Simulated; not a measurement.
# Charge state −1 of W_Al in AlN (F-43m), part 2 of 2

Wanted: the geometry of W_Al at charge −1 in AlN (F-43m), and the states that it brings. We take a cell of 54 host atoms with 1 Al taken out and 1 W put in.

Plane-wave PAW DFT, r2SCAN; relaxation and single points of a defect supercell at fixed charge in a uniform background.

So far: Set-up; Relaxation, r2SCAN.

### 3. Levels and charges at this geometry

Level of this step: plane-wave PAW DFT, r2SCAN; single point of a charged defect supercell on the structure relaxed with r2SCAN; PAW set soft_1.

Defect states can disperse in a cell of this size, so the energy is taken again at a 2×2×2 shifted mesh, on the relaxed structure. This run also reports how far each state near the gap is spread.

The sampling is now a 2×2×2 shifted mesh.

qm1.point/input.yaml

```yaml
crystal:
  checkpoint: "../qm1.relax.run"
  host: checkpoint
total_charge: -1
basis:
  ecutwfc: 500
  xc_grid: 2
hamiltonian:
  xc: r2scan
  pseudopotentials: { kind: paw, paw: { folder: soft_1 } }
kpoints:
  mp_grid: { grid: [2, 2, 2], shift: [0.5, 0.5, 0.5] }
scf:
  occupations: { method: fermi_dirac, width: 0.01 }
  max_iter: 100
output:
  forces: true
  eigenvalues: true
  charged_corrections:
    epsilon: 4.64
    static_epsilon: 8.51
    defect_position: [0.333333, 0.666667, 0.666667]
  eigenstates: { localisation: true }
  populations: true
  band_densities: [{ bands: [v1, v1] }, { bands: [c1, c1] }]
  write_density: true
  write_potential: true
  volumetric_format: npy
checkpoint:
  read: "../qm1.relax.run"
  write: "../qm1.point.run"
  compress: false
  write_wavefunctions: false
  write_every: 100000
```

Started as:

```sh
> dft run input.yaml --threads 4 --pin off --max-ram 7536MiB --backend cpu --events-out ev --progress --plain --runs-dir out
```

Numbers of over 12 decimals in the logs are rounded to 6 here.

The log of the run:

```text
[...]
crystal.checkpoint: the structure is that of <dir>, a `relax` run, at its step 11: its result, under r2scan at a charge of -1 e; 54 atoms read, 0 with a starting moment; crystal.structure_sha256 for this input is
[...]
Crystal: 54 atoms, lattice volume = 563.102 Å³
Basis set: ecut = 500 eV, 14331 PW (Γ), exchange–correlation on 144×144×144 points (8 copies of the dense FFT grid, shifted against one another)
Bands: 168, of which v1, the nominal top of the filled ones, is band 114 counted from 1 (113 counted from 0)
Symmetry: 1 space group operations
[...]
k-points: 4 of 8 (time reversal used)
[...]
Stability of the state it starts from, as read at its close in the unpolarized treatment: not read negative (Ritz values of 1 − χ₀K, real part plus size of imaginary part, from 1.0 to 1.2, by its mixing steps under no symmetry)
[...]
SCF iter   8: F=-34907.944473 eV  HF=-34907.944473 eV  |F-HF|=1.66e-9  |Δ(HF+E_count)|=   4.10e-8  Δρ=1.84e-6  dr2=1.95e-8  dr2_τ=2.07e-9  ethr=4.39e-11  ⟨swp⟩=13.2  Hψ=4259  notcnv=0
SCF 1 converged in 8 iterations: F = -34907.944473 eV  dr2 = 1.95e-8
[...]
SCF converged after 8 iterations
Free energy (F): -34907.944473 eV
[...]
Internal energy: -34907.944473 eV  (E = F + TS)
E sigma→0 (E₀):  -34907.944473 eV
Fermi energy:    10.746052 eV
[...]
--- Forces (eV/Å), atoms counted from 1 ---
  atom   1  Al     0.03593300     0.07777274     0.01887504
  atom   2  N     -0.04461137    -0.05287188    -0.02416795
  [... 2 atoms left out ...]
  atom   5  Al    -0.05262051     0.01024304     0.07058198
  [... 11 atoms left out ...]
  atom  17  Al     0.04788988     0.02649962     0.10140550
  atom  18  N     -0.12208121    -0.15125963    -0.03399006
  [... 2 atoms left out ...]
  atom  21  Al     0.06859146     0.00946195    -0.05140536
  [... 3 atoms left out ...]
  atom  25  Al     0.01016728     0.07629260    -0.02670301
  [... 4 atoms left out ...]
  atom  30  N      0.07875741     0.13927591     0.08080155
  [... 3 atoms left out ...]
  atom  34  N     -0.03204699    -0.15445815    -0.11812536
  atom  35  W      0.04785419    -0.12333222     0.04255969
  atom  36  N     -0.04483425     0.05196737    -0.04407981
  [... 10 atoms left out ...]
  atom  47  Al    -0.02582319     0.07308122     0.01127814
  [... 7 atoms left out ...]
  max |Σ_I F_I| component: 2.78e-2 eV/Å
--- Charged-cell corrections in eV (Makov–Payne, q = -1.000 e, ε = 4.640 of the electrons, 8.510 with the ions) ---
[...]
E_corr1          = +0.542727  (monopole, q²α_M/2εL)
  F Makov-Payne    = n/a  (the rows are of the electrons' constant alone; dft place-levels tells what screens the charge)
[...]
--- Band table (eV) ---
[...]
[... further k-points left out ...]
--- Löwdin populations: 54 sites ---
  site symbol       q [e]
     0     Al      1.8965
     1      N      6.0575
  [... 2 atoms left out ...]
     4     Al      1.9889
  [... 11 atoms left out ...]
    16     Al      1.9101
    17      N      5.9482
  [... 2 atoms left out ...]
    20     Al      1.9891
  [... 3 atoms left out ...]
    24     Al      1.9297
  [... 4 atoms left out ...]
    29      N      6.0411
  [... 3 atoms left out ...]
    33      N      5.9482
    34      W     13.0766
    35      N      5.8440
  [... 10 atoms left out ...]
    46     Al      1.9297
  [... 7 atoms left out ...]
  spilling = 0.008330 (of n_electrons = 228.000000)
--- Band densities, each state counted as filled ---
  window                                       electrons  max residual (eV)  cut levels
  bands: [v1, v1]                               2.000000            7.2e-10           0
  bands: [c1, c1]                               2.000000             2.6e-4           0
```

The job ended after 47 s (4 threads of Arm Neoverse V1, shared host; peak memory 2.6 GiB).

Under r2SCAN at a 2×2×2 shifted mesh the largest force component on this structure is 0.15 eV/Å, so it isn't at rest in these settings.

From eigenstates.tsv, first k-point; energies on the run's zero. The participation number counts the atoms that a state is spread over, of 54; bands count from 0.

```csv
spin,band,energy (eV),occupation,participation,largest share on,share
both,108,6.823,2.00,26.9,N32,0.07
both,109,6.824,2.00,28.9,N24,0.09
both,110,7.048,2.00,18.3,N30,0.12
both,111,7.112,2.00,11.1,N20,0.18
both,112,10.116,2.00,7.0,W35,0.33
both,113,10.325,2.00,3.4,W35,0.53
both,114,11.269,0.00,4.7,W35,0.44
both,115,11.395,0.00,5.9,W35,0.39
both,116,11.987,0.00,6.5,W35,0.36
both,117,12.221,0.00,46.7,Al15,0.04
both,118,12.459,0.00,46.2,Al11,0.04
```

Under r2SCAN at the first k-point of a 2×2×2 shifted mesh, the highest filled state is spread over 3 of 54 atoms, and the lowest empty one, 0.94 eV above it, is spread over 5 of 54 atoms.

Löwdin populations of the atoms near the centre, and their excess over far atoms of the same element, which can also hold differences between inequivalent host sites (the log counts sites from 0):

```csv
atom,distance from the centre (Å),electrons,excess
W35,0.37,13.077,-
N18,2.00,5.948,-0.109
N34,2.00,5.948,-0.110
N30,2.01,6.041,-0.017
N36,2.13,5.844,-0.214
Al21,2.99,1.989,0.088
Al5,2.99,1.989,0.088
Al25,3.05,1.930,0.029
```

Smooth density of the highest filled band in the ac plane at fractional y = 0.667, through the centre, with atoms of Al and W within 0.45 Å of it.

Ten steps, logarithmic in the rise over the least value, from '_' (0.00 Å⁻³) to '@' (0.38 Å⁻³), each cell a mean:
```
____........::....____________________________......
::__..::::------::..__________________________..::::
--::..::--======--::..________________________..::--
==++--..--==++++==--::..______________________..::--
==++++::::++####**==::________________________..::--
--====::..++##@@@@**::__....____________________..::
::::::..__--**@@@@##----::::::..____________________
__________..==**##%%%%##++==--::____________________
____________..::==%%@@@@##++==--..__________________
________________--**%%%%##++==--::..________________
________________..--++****++==--::..________________
____________________::--====----::__________________
____________________........::::..__________________
__________________..--====::......__________________
__________________..--++++==::______________________
____________________::========::____________________
____________________..::--------..__________________
______________________..::::::::..__________________
__________________________........__________________
____________________________________________________
____________________________________________________
________________________________________..__________
____________________________________________________
____________________________________________________
```
Columns run along a (9.3 Å), rows up along c (9.3 Å). Atoms in or near the plane, at fractional coordinates: Al at (0.00, 0.00), Al at (0.00, 0.33), Al at (0.00, 0.67), Al at (0.33, 0.01), Al at (0.34, 0.33), W at (0.33, 0.67), Al at (0.67, 0.00), Al at (0.67, 0.33), Al at (0.68, 0.66).

Smooth density of the lowest empty band in the ac plane at fractional y = 0.667, through the centre, with atoms of Al and W within 0.45 Å of it.

Ten steps, logarithmic in the rise over the least value, from '0' (0.00 Å⁻³) to '9' (0.27 Å⁻³), each cell a mean:
```
00112233102333221000000000
11123344323554332100000011
22113445423555442100000001
12212455542566543200100001
11211456664466654201110001
11122366787435554211110001
11112367799742332100000000
00113458989864321000000000
00122357997765442000000000
00112345677665543200000000
00012234444455443200110000
00001223333223332100110000
00001112222211122101110000
00000011111122111000000000
00000000001112210000000000
00000000001111210000000000
00000000000111110000000000
00000000000000000000000010
00000000000000000000000000
00000000000000000000000000
00011110001110000000000000
00011100000111000000000000
00000000000000000000000000
00001110001211000000000000
```
Columns run along a (9.3 Å), rows up along c (9.3 Å). Atoms in or near the plane, at fractional coordinates: Al at (0.00, 0.00), Al at (0.00, 0.33), Al at (0.00, 0.67), Al at (0.33, 0.01), Al at (0.34, 0.33), W at (0.33, 0.67), Al at (0.67, 0.00), Al at (0.67, 0.33), Al at (0.68, 0.66).

Electrostatic potential energy in the ac plane at fractional y = 0.667, through the centre, with atoms of Al and W within 0.45 Å of it. With pseudopotentials it is smooth inside the atoms' cores, unlike the true potential.

Ten even steps from '_' (-14 eV) to '@' (17 eV), each cell a mean:
```
%%**::++####++::++##==::**####==--##%%----**##**--==
--::::++######++::::::--**####**==::--::--**####**--
++====**########**++==++**########++====++##########
##++==**####**********++**##########**++**##########
**--..--****==----++**====******++****==::**##**++**
====::::++++..______--++==++++--::--++==::--**==::::
==--++++****..________--****++::==++--==++++**----**
@@==--**##**--__________==**++::**@@##--==##**==--%%
%%**::++####++..________--****==--##%%==--**##**--==
----::++######++::______--**##**==----::::**####++--
++====**########**++--==++**######++==--==**######**
##**++**############****############**++**##########
**++----**##**++**##++--==##**********==--**##**++++
--++--::==**--::--==++....==++--::--++==::==**==::::
==--++++**++::==++----==--====::==++--==++++**----++
@@++--**##**--++@@%%--==**##++::##@@##--++####==--%%
%%**::++####++--**@@==--**####==--##%%----**##**--==
----::==**##**==------::++####**==----::--**####++--
++====**########**==--==**########++====++**######**
##**++**############****############**++**##########
**++--==****++==++**==::++##**++++****==--**##**++++
--++==::++++::::::==++::--++++::::--++==::==**==::::
==--++++**++::++##==--++++**==::++++--==++++**----**
@@==--**##**--++@@@@--==####++::##@@##--++####==--@@
```
Columns run along a (9.3 Å; values clipped at the 3rd and 97th percentile), rows up along c (9.3 Å). Atoms in or near the plane, at fractional coordinates: Al at (0.00, 0.00), Al at (0.00, 0.33), Al at (0.00, 0.67), Al at (0.33, 0.01), Al at (0.34, 0.33), W at (0.33, 0.67), Al at (0.67, 0.00), Al at (0.67, 0.33), Al at (0.68, 0.66).

From the caveats of place-levels on the r2SCAN run of this state at a 2×2×2 shifted mesh, each cut to its opening words:

- charge −1: it parts from the run at its places by a charge that spreads by about 1.5 Å along one vector (1.3 Å or more is wide), by its potential at epsilon 4.64, taken [...]
- charge −1: its alignment with the host at atomic sites is doubtful: the mean over the far sites moves by +0.1344 eV from their farther parts to their nearer, more than [...]

### 4. Summary of results

* charge: −1
* total moment: none, the run has no spin polarisation
* energy over the lowest state of this charge, uncorrected: 0.41 eV
* energy gained in the first finished relaxation of this state as set up: 3.21 eV, from the randomly displaced start
* largest displacement from the ideal sites: 0.38 Å
* neighbours of W35: N 1.84, N 2.04, N 2.04, N 2.33, Al 2.75, Al 2.82, Al 2.82 Å
* move of W35 off its site: 0.37 Å
* highest filled state at the first k-point: spread over 3 of 54 atoms
* lowest empty state at the first k-point: 0.94 eV above it, spread over 5 of 54 atoms

**Reading.** At charge −1 the cell relaxes by 3.21 eV from its start (a figure that depends in part on that start) in its first finished relaxation; after the last one (r2SCAN) atoms stand up to 0.38 Å from the ideal sites; at the first k-point the highest filled state is spread over 3 of 54 atoms and the lowest empty one lies 0.94 eV above it. place-levels (r2SCAN) holds charge −1 at 4 μB (lowest), 2 μB (0.10 eV over the lowest) and 0 μB (0.41 eV over the lowest), and puts (0/−1) at 4.00 eV above the valence top, with a gap of 3.92 eV. Another run of this charge, with another spin or start, lies 0.41 eV lower under r2SCAN at a 2×2×2 shifted mesh, so this is not the ground state. The energy fell by 3.212 eV from the randomly displaced start; against the sites as typed, W35 ends farthest off, by 0.38 Å, once the mean shift is taken out. What this leaves open: r2SCAN makes the gap too small and tends to spread out bound carriers; spin–orbit coupling, which can matter with heavy atoms, is left out; force components of up to 0.15 eV/Å remain in a run at the final settings.

[Logs are printed without paths, hosts, clocks, repeated set-up lines and the standing remarks that a program may print on its own settings, such as how far it seeks lower states.]

[Hosts, paths, dates, database ids (printed as entryN), source tags and the programs' standing remarks are cut or masked in the printed files.]

[A defect's name tells the site on which it was built; relaxed atoms can leave that site.]

[For some hosts the program warned that the k-mesh of the response run may be too coarse for force constants and the static dielectric constant; such warnings are not shown here.]
